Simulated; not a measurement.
**Sb_N-Si_Al in AlN (P6_3mc), charge +2**

Aim: the structure, spin and electronic states of Sb_N-Si_Al in AlN (P6_3mc) with charge +2. The model is a cell of 72 host atoms with 1 N and 1 Al taken out and 1 Sb and 1 Si put in.

Main program and level: unnamed code; plane-wave PAW DFT, r2SCAN; relaxation and single points of a defect supercell at fixed charge in a uniform background.

## 1. The starting structure

The cell holds 72 atoms: 35 Al, 35 N, 1 Sb and 1 Si. Cell: a = 9.320 Å, b = 9.320 Å, c = 9.956 Å, α = 90.0°, β = 90.0°, γ = 120.0°. It derives from AlN (space group P6_3mc). Nearest the centre at fractional (0.667, 0.500, 0.470): Sb35 at 0.94 Å, Si58 at 0.94 Å, Al33 at 2.37 Å, N64 at 2.37 Å, Al26 at 2.39 Å, N67 at 2.39 Å, N59 at 2.39 Å, Al34 at 2.39 Å. The cell carries charge +2.

As a file:

```xyz
72
Lattice="9.3196 0.0000 0.0000 -4.6598 8.0710 0.0000 0.0000 0.0000 9.9565" Properties=species:S:1:pos:R:3 pbc="T T T"
Al    1.5533    0.8968    2.4852
Al    0.0000    1.7936    4.9743
N     1.5533    0.8968    4.3848
N     0.0000    1.7936    1.8957
Al    1.5533    0.8968    7.4634
Al    0.0000    1.7936    9.9525
N     1.5533    0.8968    9.3631
N     0.0000    1.7936    6.8739
Al    0.0000    3.5871    2.4852
Al   -1.5533    4.4839    4.9743
N     0.0000    3.5871    4.3848
N    -1.5533    4.4839    1.8957
Al    0.0000    3.5871    7.4634
Al   -1.5533    4.4839    9.9525
N     0.0000    3.5871    9.3631
N    -1.5533    4.4839    6.8739
Al   -1.5533    6.2774    2.4852
Al   -3.1065    7.1742    4.9743
N    -1.5533    6.2774    4.3848
N    -3.1065    7.1742    1.8957
Al   -1.5533    6.2774    7.4634
Al   -3.1065    7.1742    9.9525
N    -1.5533    6.2774    9.3631
N    -3.1065    7.1742    6.8739
Al    4.6598    0.8968    2.4852
Al    3.1065    1.7936    4.9743
N     4.6598    0.8968    4.3848
N     3.1065    1.7936    1.8957
Al    4.6598    0.8968    7.4634
Al    3.1065    1.7936    9.9525
N     4.6598    0.8968    9.3631
N     3.1065    1.7936    6.8739
Al    3.1065    3.5871    2.4852
Al    1.5533    4.4839    4.9743
Sb    3.1065    3.5871    4.3848
N     1.5533    4.4839    1.8957
Al    3.1065    3.5871    7.4634
Al    1.5533    4.4839    9.9525
N     3.1065    3.5871    9.3631
N     1.5533    4.4839    6.8739
Al    1.5533    6.2774    2.4852
Al    0.0000    7.1742    4.9743
N     1.5533    6.2774    4.3848
N     0.0000    7.1742    1.8957
Al    1.5533    6.2774    7.4634
Al    0.0000    7.1742    9.9525
N     1.5533    6.2774    9.3631
N     0.0000    7.1742    6.8739
Al    7.7663    0.8968    2.4852
Al    6.2130    1.7936    4.9743
N     7.7663    0.8968    4.3848
N     6.2130    1.7936    1.8957
Al    7.7663    0.8968    7.4634
Al    6.2130    1.7936    9.9525
N     7.7663    0.8968    9.3631
N     6.2130    1.7936    6.8739
Al    6.2130    3.5871    2.4852
Si    4.6598    4.4839    4.9743
N     6.2130    3.5871    4.3848
N     4.6598    4.4839    1.8957
Al    6.2130    3.5871    7.4634
Al    4.6598    4.4839    9.9525
N     6.2130    3.5871    9.3631
N     4.6598    4.4839    6.8739
Al    4.6598    6.2774    2.4852
Al    3.1065    7.1742    4.9743
N     4.6598    6.2774    4.3848
N     3.1065    7.1742    1.8957
Al    4.6598    6.2774    7.4634
Al    3.1065    7.1742    9.9525
N     4.6598    6.2774    9.3631
N     3.1065    7.1742    6.8739
```

The host's dielectric constants go in as inputs: (4.49, 4.49, 4.72) for the electrons alone, (8.15, 8.15, 9.65) with the ions, computed on the host (DFPT, PBEsol, on the r2SCAN cell), and a cell off the functional's own equilibrium shifts the ionic part.

The cell's shortest repeat is 9.3 Å.

Spin is on, and the cell's moment is fixed at 1 μB.

## 2. Relaxation, r2SCAN

Each atom starts 0.05 Å or so off its site in a random direction: a symmetric start keeps its symmetry, and would miss off-centre moves and Jahn–Teller distortions. Forces are taken at one point at (¼, ¼, ¼). The cell holds 2 electrons fewer than the neutral one, with a uniform background that keeps it neutral on the whole. The electron count is odd, so at least one spin is unpaired; this run locks the moment at 1 μB.

The input, qp2_M1.relax/input.yaml:

```yaml
crystal:
  lattice:
    - [3.10652185, 3.0e-08, 0.0]
    - [-1.55326095, 2.69032682, 0.0]
    - [0.0, 0.0, 4.97823886]
  atoms:
    - { symbol: Al, position: [0.66666667, 0.33333333, 0.49920333] }
    - { symbol: Al, position: [0.33333333, 0.66666667, 0.99920333] }
    - { symbol: "N", position: [0.66666667, 0.33333333, 0.88079667] }
    - { symbol: "N", position: [0.33333333, 0.66666667, 0.38079667] }
  supercell: [3, 3, 2]
  defects:
    - { substitution: { at: 34, symbol: Sb } }
    - { substitution: { at: 57, symbol: Si } }
total_charge: 2
basis:
  ecutwfc: 500
  xc_grid: 2
hamiltonian:
  xc: r2scan
  pseudopotentials: { kind: paw, paw: { folder: soft_1 } }
kpoints:
  mp_grid: { grid: [1, 1, 1], shift: [0.25, 0.25, 0.25] }
magnetization:
  spin_polarized: true
  initial_magnetization: 1
  spin_locking: { lock_magnetization: hard }
scf:
  occupations: { method: fixed }
  max_iter: 80
output:
  forces: true
  charged_corrections:
    epsilon: [4.49, 4.49, 4.72]
    static_epsilon: [8.15, 8.15, 9.65]
    defect_position: [0.666667, 0.5, 0.47]
relax:
  f_tol: 0.02
  max_steps: 80
  random_displacement: { amplitude: 0.05, seed: 5269 }
checkpoint:
  write: "../qp2_M1.relax.run"
  compress: false
  write_wavefunctions: true
  write_every: 100000
```

Launch:

```console
$ dft run input.yaml --threads 4 --pin off --max-ram 7536MiB --backend cpu --events-out ev --progress --plain --runs-dir out
```

Numbers of over 12 decimals in the logs are rounded to 6 here.

The program printed:

```text
[... repeated set-up lines and file paths are left out, and long positions are rounded to six places ...]
Warning: This run holds its total moment fixed (magnetization.spin_locking.lock_magnetization: hard) and mixes its density by anderson or broyden (scf.mixing.algorithm, typed or taken by auto). [...]
Engine: dft, aarch64-unknown-linux-gnu
Pseudopotentials: kind: paw
Pseudopotential: Al, paw, valence charge 3, recommended cutoff 500 eV (meta_gga), soft_1/Al.paw
Pseudopotential: N, paw, valence charge 5, recommended cutoff 500 eV (meta_gga), soft_1/N.paw
Pseudopotential: Sb, paw, valence charge 15, recommended cutoff 500 eV (meta_gga), soft_1/Sb.paw
Pseudopotential: Si, paw, valence charge 4, recommended cutoff 500 eV (meta_gga), soft_1/Si.paw
Functional definition: r2SCAN
  parameter k0 = 0.174
  parameter k1 = 0.065
  parameter a1 = 4.9479
  exchange = r2scan_x(k0 = k0, k1 = k1, a1 = a1)
  correlation = r2scan_c
Crystal: 72 atoms, lattice volume = 748.907 Å³
Basis set: ecut = 500 eV, 18913 PW (Γ), exchange–correlation on 144×144×150 points (8 copies of the dense FFT grid, shifted against one another)
Bands: 221, of which v1, the nominal top of the filled ones, is band 149 counted from 1 (148 counted from 0)
Symmetry: 1 space group operations
k-points: 1
Non-local potential: Al, projectors of the file, l = 0: 2, l = 1: 2, l = 2: 1
Non-local potential: N, projectors of the file, l = 0: 2, l = 1: 2, l = 2: 1
Non-local potential: Sb, projectors of the file, l = 0: 2, l = 1: 2, l = 2: 2, l = 3: 1
Non-local potential: Si, projectors of the file, l = 0: 2, l = 1: 2, l = 2: 1
PAW form: soft (Blöchl's): semilocal exchange-correlation on the pseudo side does not see the compensation charge
PAW frozen core: Al, regenerated for the run's functional (the file was generated under x = pbe(κ = 0.804, μ = 0.219515), c = pbe(β = 0.066725))
PAW frozen core: N, regenerated for the run's functional (the file was generated under x = pbe(κ = 0.804, μ = 0.219515), c = pbe(β = 0.066725))
PAW frozen core: Sb, regenerated for the run's functional (the file was generated under x = pbe(κ = 0.804, μ = 0.219515), c = pbe(β = 0.066725))
PAW frozen core: Si, regenerated for the run's functional (the file was generated under x = pbe(κ = 0.804, μ = 0.219515), c = pbe(β = 0.066725))
PAW one-centre angular grid: Al, 302 points (default); XC on 160 Gauss nodes
PAW one-centre angular grid: N, 302 points (default); XC on 160 Gauss nodes
PAW one-centre angular grid: Sb, 590 points (default); XC on 160 Gauss nodes
PAW one-centre angular grid: Si, 302 points (default); XC on 160 Gauss nodes
Initial density: superposition of atomic densities (chi_scale 0.1, normalization cell, long waves kept (reshape's long-wave potential 0.33 eV rms))
Starting moments: Σ|m| = 1 μB on 72 of 72 sites
Initial wavefunctions: pseudopotential atomic-orbital guess
Functional: x = r2scan, c = r2scan; τ floored in thin density (d = 2e-4 eV/Å³)
SCF iter   1: F=—  HF=-39671.401605 eV  |F-HF|=—  |Δ(HF+E_count)|=         —  Δρ=6.94e-2 (↑6.94e-2 ↓6.82e-2)  dr2=1.74e2  dr2_τ=4.81e0  dr2_m=4.57e-2  M=1.000 μB ∫|m|=1.002 μB  β_m=1.20  ethr=3.10e-3  ⟨swp⟩=5.0  Hψ=1506  notcnv=0  defer=138
preconditioner: auto → Resta (q_TF=auto, 2.339 Å⁻¹)  ε∞=3.3  [insulator: Δε(μ)=0.141 eV  Ē_g=15.110 eV  n_scr=162 (ndim 8)  ℏωp=23.0 eV  f_vac=0.000  ε∞_Penn≈3.3]
spin=Collinear: Resta preconditioning applied to the charge; magnetization (m = ρ↑ − ρ↓) channel mixes plain (no charge-response kernel on spin).
SCF iter   2: F=—  HF=-39636.346985 eV  |F-HF|=—  |Δ(HF+E_count)|=    3.51e1  Δρ=3.56e-2 (↑3.56e-2 ↓3.54e-2)  dr2=4.78e1  dr2_τ=3.94e-1  dr2_m=1.44e-3  M=1.000 μB ∫|m|=1.146 μB  β_m=1.20  ethr=3.10e-3  ⟨swp⟩=3.0  Hψ=762  notcnv=0  defer=139  κ⁻¹=1.0e0(r=1)
SCF iter   3: F=—  HF=-39631.241154 eV  |F-HF|=—  |Δ(HF+E_count)|=    5.11e0  Δρ=1.78e-2 (↑1.78e-2 ↓1.78e-2)  dr2=6.54e0  dr2_τ=6.11e-2  dr2_m=1.32e-2  M=1.000 μB ∫|m|=1.272 μB  β_m=1.20  ethr=3.10e-3  ⟨swp⟩=3.0  Hψ=688  notcnv=0  defer=139  κ⁻¹=6.3e-2(r=2)
SCF iter   4: F=—  HF=-39631.751244 eV  |F-HF|=—  |Δ(HF+E_count)|=   5.10e-1  Δρ=1.17e-2 (↑1.17e-2 ↓1.17e-2)  dr2=2.20e0  dr2_τ=2.98e-2  dr2_m=1.62e-3  M=1.000 μB ∫|m|=1.213 μB  β_m=1.20  ethr=2.20e-3  ⟨swp⟩=3.0  Hψ=395  notcnv=0  defer=138  κ⁻¹=8.0e-3(r=3)
SCF iter   5: F=—  HF=-39631.888162 eV  |F-HF|=—  |Δ(HF+E_count)|=   1.37e-1  Δρ=2.70e-3 (↑2.36e-3 ↓2.70e-3)  dr2=1.69e-1  dr2_τ=2.27e-3  dr2_m=4.02e-3  M=1.000 μB ∫|m|=1.162 μB  β_m=1.20  ethr=7.41e-4  ⟨swp⟩=3.0  Hψ=504  notcnv=0  defer=141  κ⁻¹=5.9e-4(r=4)
SCF iter   6: F=—  HF=-39631.896887 eV  |F-HF|=—  |Δ(HF+E_count)|=   8.73e-3  Δρ=1.31e-3 (↑1.23e-3 ↓1.31e-3)  dr2=3.86e-2  dr2_τ=6.51e-4  dr2_m=5.69e-4  M=1.000 μB ∫|m|=1.175 μB  β_m=1.20  ethr=5.70e-5  ⟨swp⟩=3.0  Hψ=607  notcnv=0  defer=141  κ⁻¹=3.6e-4(r=5)
SCF iter   7: F=—  HF=-39631.904731 eV  |F-HF|=—  |Δ(HF+E_count)|=   7.84e-3  Δρ=6.17e-4 (↑5.69e-4 ↓6.17e-4)  dr2=6.48e-3  dr2_τ=1.17e-4  dr2_m=2.14e-4  M=1.000 μB ∫|m|=1.168 μB  β_m=1.20  ethr=1.30e-5  ⟨swp⟩=3.0  Hψ=530  notcnv=0  defer=141  κ⁻¹=4.7e-5(r=6)
SCF iter   8: F=—  HF=-39631.905081 eV  |F-HF|=—  |Δ(HF+E_count)|=   3.50e-4  Δρ=3.51e-4 (↑3.45e-4 ↓3.51e-4)  dr2=2.12e-3  dr2_τ=3.23e-5  dr2_m=2.13e-5  M=1.000 μB ∫|m|=1.169 μB  β_m=1.20  ethr=2.18e-6  ⟨swp⟩=2.5  Hψ=606  notcnv=0  defer=141  κ⁻¹=1.8e-5(r=7)
SCF iter   9: F=—  HF=-39631.905496 eV  |F-HF|=—  |Δ(HF+E_count)|=   4.15e-4  Δρ=1.80e-4 (↑1.58e-4 ↓1.80e-4)  dr2=5.66e-4  dr2_τ=7.62e-6  dr2_m=2.40e-5  M=1.000 μB ∫|m|=1.169 μB  β_m=1.20  ethr=7.14e-7  ⟨swp⟩=2.0  Hψ=527  notcnv=0  defer=141  κ⁻¹=2.8e-6(r=8)
SCF iter  10: F=—  HF=-39631.905588 eV  |F-HF|=—  |Δ(HF+E_count)|=   9.21e-5  Δρ=1.05e-4 (↑9.55e-5 ↓1.05e-4)  dr2=2.11e-4  dr2_τ=2.59e-6  dr2_m=3.48e-6  M=1.000 μB ∫|m|=1.168 μB  β_m=1.20  ethr=1.91e-7  ⟨swp⟩=3.0  Hψ=667  notcnv=0  defer=141  κ⁻¹=3.6e-6(r=8)
SCF iter  11: F=—  HF=-39631.905635 eV  |F-HF|=—  |Δ(HF+E_count)|=   4.67e-5  Δρ=4.99e-5 (↑2.91e-5 ↓4.99e-5)  dr2=4.22e-5  dr2_τ=6.83e-7  dr2_m=4.01e-6  M=1.000 μB ∫|m|=1.168 μB  β_m=1.20  ethr=7.12e-8  ⟨swp⟩=2.0  Hψ=551  notcnv=0  defer=141  κ⁻¹=4.3e-6(r=8)
SCF iter  12: F=—  HF=-39631.905638 eV  |F-HF|=—  |Δ(HF+E_count)|=   3.22e-6  Δρ=2.08e-5 (↑1.70e-5 ↓2.08e-5)  dr2=7.56e-6  dr2_τ=1.45e-7  dr2_m=4.99e-7  M=1.000 μB ∫|m|=1.168 μB  β_m=1.20  ethr=3.37e-9  ⟨swp⟩=4.0  Hψ=1324  notcnv=0  κ⁻¹=3.8e-6(r=8)
[...]
relax step  11: F+E_penalty+E_count = -39647.97713409 eV  Δ(F+E_penalty+E_count) = -7.598e-4 eV  max|allowed force component| = 5.455e-2 eV/Å  Δτ_max = 0.0091 Å  (8 SCF iters, dr2 threshold 4.43e-6 eV, accepted)
relax step  12: F+E_penalty+E_count = -39647.97728117 eV  Δ(F+E_penalty+E_count) = -1.471e-4 eV  max|allowed force component| = 6.168e-2 eV/Å  Δτ_max = 0.0069 Å  (8 SCF iters, dr2 threshold 2.00e-6 eV, accepted)
relax step  13: F+E_penalty+E_count = -39647.97745564 eV  Δ(F+E_penalty+E_count) = -1.745e-4 eV  max|allowed force component| = 1.570e-2 eV/Å  Δτ_max = 0.0034 Å  (7 SCF iters, dr2 threshold 2.55e-6 eV, accepted)
iter 1 solved again at ethr=1.28e-10 eV; its pass at ethr=3.10e-3 eV (dr2=3.81e-7 eV) is discarded
SCF iter   1: F=—  HF=-39647.977456 eV  |F-HF|=—  |Δ(HF+E_count)|=         —  Δρ=3.73e-6 (↑3.68e-6 ↓3.73e-6)  dr2=3.81e-7  dr2_τ=2.32e-9  dr2_m=4.12e-9  M=1.000 μB ∫|m|=1.189 μB  β_m=1.20  ethr=1.28e-10  ⟨swp⟩=1.0  Hψ=1018  notcnv=0  defer=128
SCF iter   2: F=—  HF=-39647.977456 eV  |F-HF|=—  |Δ(HF+E_count)|=   4.17e-8  Δρ=2.83e-6 (↑2.72e-6 ↓2.83e-6)  dr2=2.07e-7  dr2_τ=1.10e-9  dr2_m=6.51e-10  M=1.000 μB ∫|m|=1.189 μB  β_m=1.20  ethr=1.28e-10  ⟨swp⟩=2.0  Hψ=531  notcnv=0  defer=128  κ⁻¹=1.0e0(r=1)
SCF iter   3: F=—  HF=-39647.977456 eV  |F-HF|=—  |Δ(HF+E_count)|=   5.38e-8  Δρ=1.40e-6 (↑1.28e-6 ↓1.40e-6)  dr2=5.05e-8  dr2_τ=2.84e-10  dr2_m=4.30e-10  M=1.000 μB ∫|m|=1.189 μB  β_m=1.20  ethr=3.37e-11  ⟨swp⟩=3.0  Hψ=1353  notcnv=0  κ⁻¹=4.6e-2(r=2)
SCF iter   4: F=-39647.977456 eV  HF=-39647.977456 eV  |F-HF|=4.58e-10  |Δ(HF+E_count)|=   9.59e-9  Δρ=6.90e-7 (↑6.90e-7 ↓6.39e-7)  dr2=1.43e-8  dr2_τ=6.35e-11  dr2_m=2.39e-10  M=1.000 μB ∫|m|=1.189 μB  ethr=1.70e-11  ⟨swp⟩=4.0  Hψ=1047  notcnv=0
SCF 14 converged in 4 iterations: F = -39647.977456 eV  dr2 = 1.43e-8
relax step  14: F+E_penalty+E_count = -39647.97745574 eV  Δ(F+E_penalty+E_count) = -1.052e-7 eV  max|allowed force component| = 1.590e-2 eV/Å  Δτ_max = 0.0000 Å  (4 SCF iters, accepted)
NSCF: frozen V_eff on 1 k-points
the band table was solved once a step of the walk had ended and its energy, with any forces and stress, was formed, with the checks that follow a solve (2414 applications of the Hamiltonian). They found nothing against the state; [...]
iter 1 solved again at ethr=4.79e-12 eV; its pass at ethr=3.10e-3 eV (dr2=1.42e-8 eV) is discarded
SCF iter   1: F=—  HF=-39647.977456 eV  |F-HF|=—  |Δ(HF+E_count)|=         —  Δρ=6.89e-7 (↑6.89e-7 ↓6.39e-7)  dr2=1.42e-8  dr2_τ=6.34e-11  dr2_m=2.39e-10  M=1.000 μB ∫|m|=1.189 μB  β_m=1.20  ethr=4.79e-12  ⟨swp⟩=1.0  Hψ=1234  notcnv=0
SCF iter   2: F=-39647.977456 eV  HF=-39647.977456 eV  |F-HF|=5.38e-10  |Δ(HF+E_count)|=   1.02e-9  Δρ=4.88e-7 (↑4.88e-7 ↓4.39e-7)  dr2=6.95e-9  dr2_τ=2.60e-11  dr2_m=2.21e-11  M=1.000 μB ∫|m|=1.189 μB  ethr=4.79e-12  ⟨swp⟩=2.5  Hψ=748  notcnv=0
SCF 15 converged in 2 iterations: F = -39647.977456 eV  dr2 = 6.95e-9
NSCF: frozen V_eff on 1 k-points
the band table was solved once a step of the walk had ended and its energy, with any forces and stress, was formed, with the checks that follow a solve (1601 applications of the Hamiltonian). They found nothing against the state; [...]
SCF converged after 2 iterations
Stability not checked: this state was not tested for a lower state beside it, because the mixer in use, unlike msr1, does not test its closes by its own steps (another_mixer; see scf.mixing.algorithm and scf.lower_state_search)
Magnetization: 1.0000 μB (149.0000 up, 148.0000 down)
Absolute magnetization: 1.1942 μB (∫|ρ↑−ρ↓|, with the PAW one-centre terms)
Spin contamination: 0.0057 ħ² per cell (⟨S²⟩ above its minimum at these occupations)
Per-site moments (μB) at R_I (Å): [(-0.000321471, 0.776013), (-4.761438554223376e-5, 0.776969), (-0.00183281, 0.757170), [... 69 left out ...]
Free energy (F): -39647.977456 eV
Harris-Foulkes:  -39647.977456 eV  (|F-HF|=5.38e-10)
Internal energy: -39647.977456 eV  (E = F + TS)
E sigma→0 (E₀):  -39647.977456 eV
Fermi energy:    8.642145 (↑ 8.496515, ↓ 8.642145) eV
--- Per-component energies (eV) ---
  E_band       = 321.290726
  E_kinetic    = 5732.734525
  E_local      = -9086.760444  (includes V_loc(G=0)·N_el)
  E_nonlocal   = 1941.985420
  E_hartree    = 3503.417879
  E_xc         = -3506.804659
  E_vxc        = -4262.291262  (∫ρ·V_xc dr)
  E_paw        = -26263.043936  (= ΣΔE_a)
  E_vpaw       = -1238.304148  (= ΣTr[D̂ρ^β])
  E_aug_tail   = 0.000364  (compensation charges beyond the density's cutoff)
  E_vtau       = 227.090278  (kinetic-family band-sum trace: ∫τ·v_τ [+ j·A + Jᵃ·Aᵃ] dr)
  E_ewald      = -11966.797676
  E_core_change = -2.708928  (= ΣΔE_core)
  E_smearing   = -0.000000  (= −TS)
  E_closure    = -0.000000  (closes the sum)
  E_deformation_potential = 35.407304  (in the stress; not in F)
  Σ components = -39647.977456   (vs F -39647.977456, Δ=0.00e0)
--- Forces (eV/Å), atoms counted from 1 ---
  atom   1  Al     0.00517185    -0.00110736     0.00158161
  atom   2  Al    -0.00696714    -0.00218989    -0.00238324
  [... 23 atoms left out ...]
  atom  26  Al     0.00225697    -0.00489112    -0.00528996
  [... 6 atoms left out ...]
  atom  33  Al     0.00650441     0.00084833     0.00994277
  atom  34  Al    -0.00339271     0.00801770    -0.01127816
  atom  35  Sb     0.00243993     0.00534298    -0.01551509
  [... 1 atom left out ...]
  atom  37  Al    -0.00017823     0.00327290    -0.00086072
  [... 20 atoms left out ...]
  atom  58  Si     0.00227855     0.00178646     0.00077714
  atom  59  N     -0.00024383     0.00259412    -0.00219747
  atom  60  N      0.00340397     0.00270340     0.00304522
  [... 3 atoms left out ...]
  atom  64  N     -0.00077254    -0.00134374    -0.00101672
  [... 2 atoms left out ...]
  atom  67  N     -0.00073961    -0.00240683    -0.00394517
  [... 5 atoms left out ...]
  max |Σ_I F_I| component: 2.67e-2 eV/Å
--- Charged-cell corrections in eV (Makov–Payne, q = +2.000 e, ε = [8.150, 8.150, 9.650]) ---
  F (periodic)     = -39647.977456  (uncorrected; the corrections below are reported, never added to it)
  E_corr1          = +1.051110  (monopole, q²α_M/2ε̄L, of the cell on which ε is isotropic)
  F Makov-Payne    = -39646.926346  (F + E_corr1; no measured alignment; for a localised charge, not one spread in a band: unchecked)
  no potential alignment in this run, which stands beside a crystal: run the host's input off dft write-host-input, and read the two finished runs by dft place-levels (neither reads a slab, a wire or a sheet, whose cell leaves a vacuum)
--- Band table (eV) ---
  k-point 0 ↑: bands = ["-19.7160", "-19.6417", "-19.5812", "-19.4627", [... 213 left out ...] "18.1982", "18.3042", "18.3451", "18.5078"]
  k-point 0 ↓: bands = ["-19.5984", "-19.5452", "-19.4895", "-19.4431", [... 213 left out ...] "18.2167", "18.3140", "18.4025", "18.5276"]
--- Relaxed structure (14 steps of the walk, 14 accepted, 0 SCFs on fresh bases) ---
  F+E_penalty+E_count = -39647.97745574 eV   max|allowed force component| = 1.590e-2 eV/Å
  atoms:
    - { symbol: Al, position: [0.221922, 0.111065, 0.250965] }
    - { symbol: Al, position: [0.110428, 0.221339, 0.501450] }
    [... 23 atoms left out ...]
    - { symbol: Al, position: [0.419281, 0.174118, 0.522147] }
    [... 6 atoms left out ...]
    - { symbol: Al, position: [0.552544, 0.448876, 0.168179] }
    - { symbol: Al, position: [0.418480, 0.580757, 0.516450] }
    - { symbol: Sb, position: [0.548894, 0.438321, 0.418415] }
    [... 1 atom left out ...]
    - { symbol: Al, position: [0.555639, 0.443292, 0.750649] }
    [... 20 atoms left out ...]
    - { symbol: Si, position: [0.810805, 0.572701, 0.514410] }
    - { symbol: N, position: [0.891950, 0.453991, 0.446374] }
    - { symbol: N, position: [0.784179, 0.559599, 0.180667] }
    [... 3 atoms left out ...]
    - { symbol: N, position: [0.787467, 0.560546, 0.691418] }
    [... 2 atoms left out ...]
    - { symbol: N, position: [0.892407, 0.773028, 0.446789] }
    [... 5 atoms left out ...]
```

Wall time 8.9 min (4 threads of Arm Neoverse V1, shared host); peak memory 2.8 GiB.

Step by step:

```
step  energy less that of the first step (eV)  largest force component (eV/Å)
   1                                   0.0000                         18.3695
   2                                 -10.5763                          8.1577
   3                                 -15.0448                          3.3439
   4                                 -15.8851                          1.0920
   5                                 -16.0368                          0.3281
   6                                 -16.0629                          0.1344
   7                                 -16.0675                          0.0422
   8                                 -16.0685                          0.0352
   9                                 -16.0698                          0.0404
  10                                 -16.0707                          0.0666
  11                                 -16.0715                          0.0545
  12                                 -16.0716                          0.0617
  13                                 -16.0718                          0.0157
  14                                 -16.0718                          0.0159
```

The atoms that moved most (Å, from the sites as typed, ahead of the random displacement, the mean shift of all atoms taken out):

```
atom      dx      dy      dz  length
Al33  -0.046   0.031  -0.818   0.820
Al26  -0.007  -0.393   0.217   0.449
Al34  -0.357   0.199   0.160   0.439
Si58   0.231   0.134   0.140   0.301
Sb35  -0.031  -0.054  -0.226   0.235
 N36  -0.098   0.055  -0.165   0.200
Al38  -0.110   0.068  -0.129   0.182
 N32   0.013  -0.058   0.152   0.163
```

The largest force component ends at 0.0159 eV/Å, within the tolerance of 0.02 eV/Å. The energy fell by 16.07 eV, counted from the randomly displaced start.

The atoms nearest to the centre after the run:

```
atom  distance (Å)
Sb35         1.081
Si58         1.245
 N59         2.355
 N67         2.367
 N64         2.411
Al26         2.794
Al34         2.806
Al37         2.934
```

(Part 1 of 2 ends here.)

[Logs are printed without paths, hosts, clocks, repeated set-up lines and the standing remarks that a program may print on its own settings, such as how far it seeks lower states.]

[Hosts, paths, dates, database ids (printed as entryN), source tags and the programs' standing remarks are cut or masked in the printed files.]

[A defect's name tells the site on which it was built; relaxed atoms can leave that site.]

[For some hosts the program warned that the k-mesh of the response run may be too coarse for force constants and the static dielectric constant; such warnings are not shown here.]
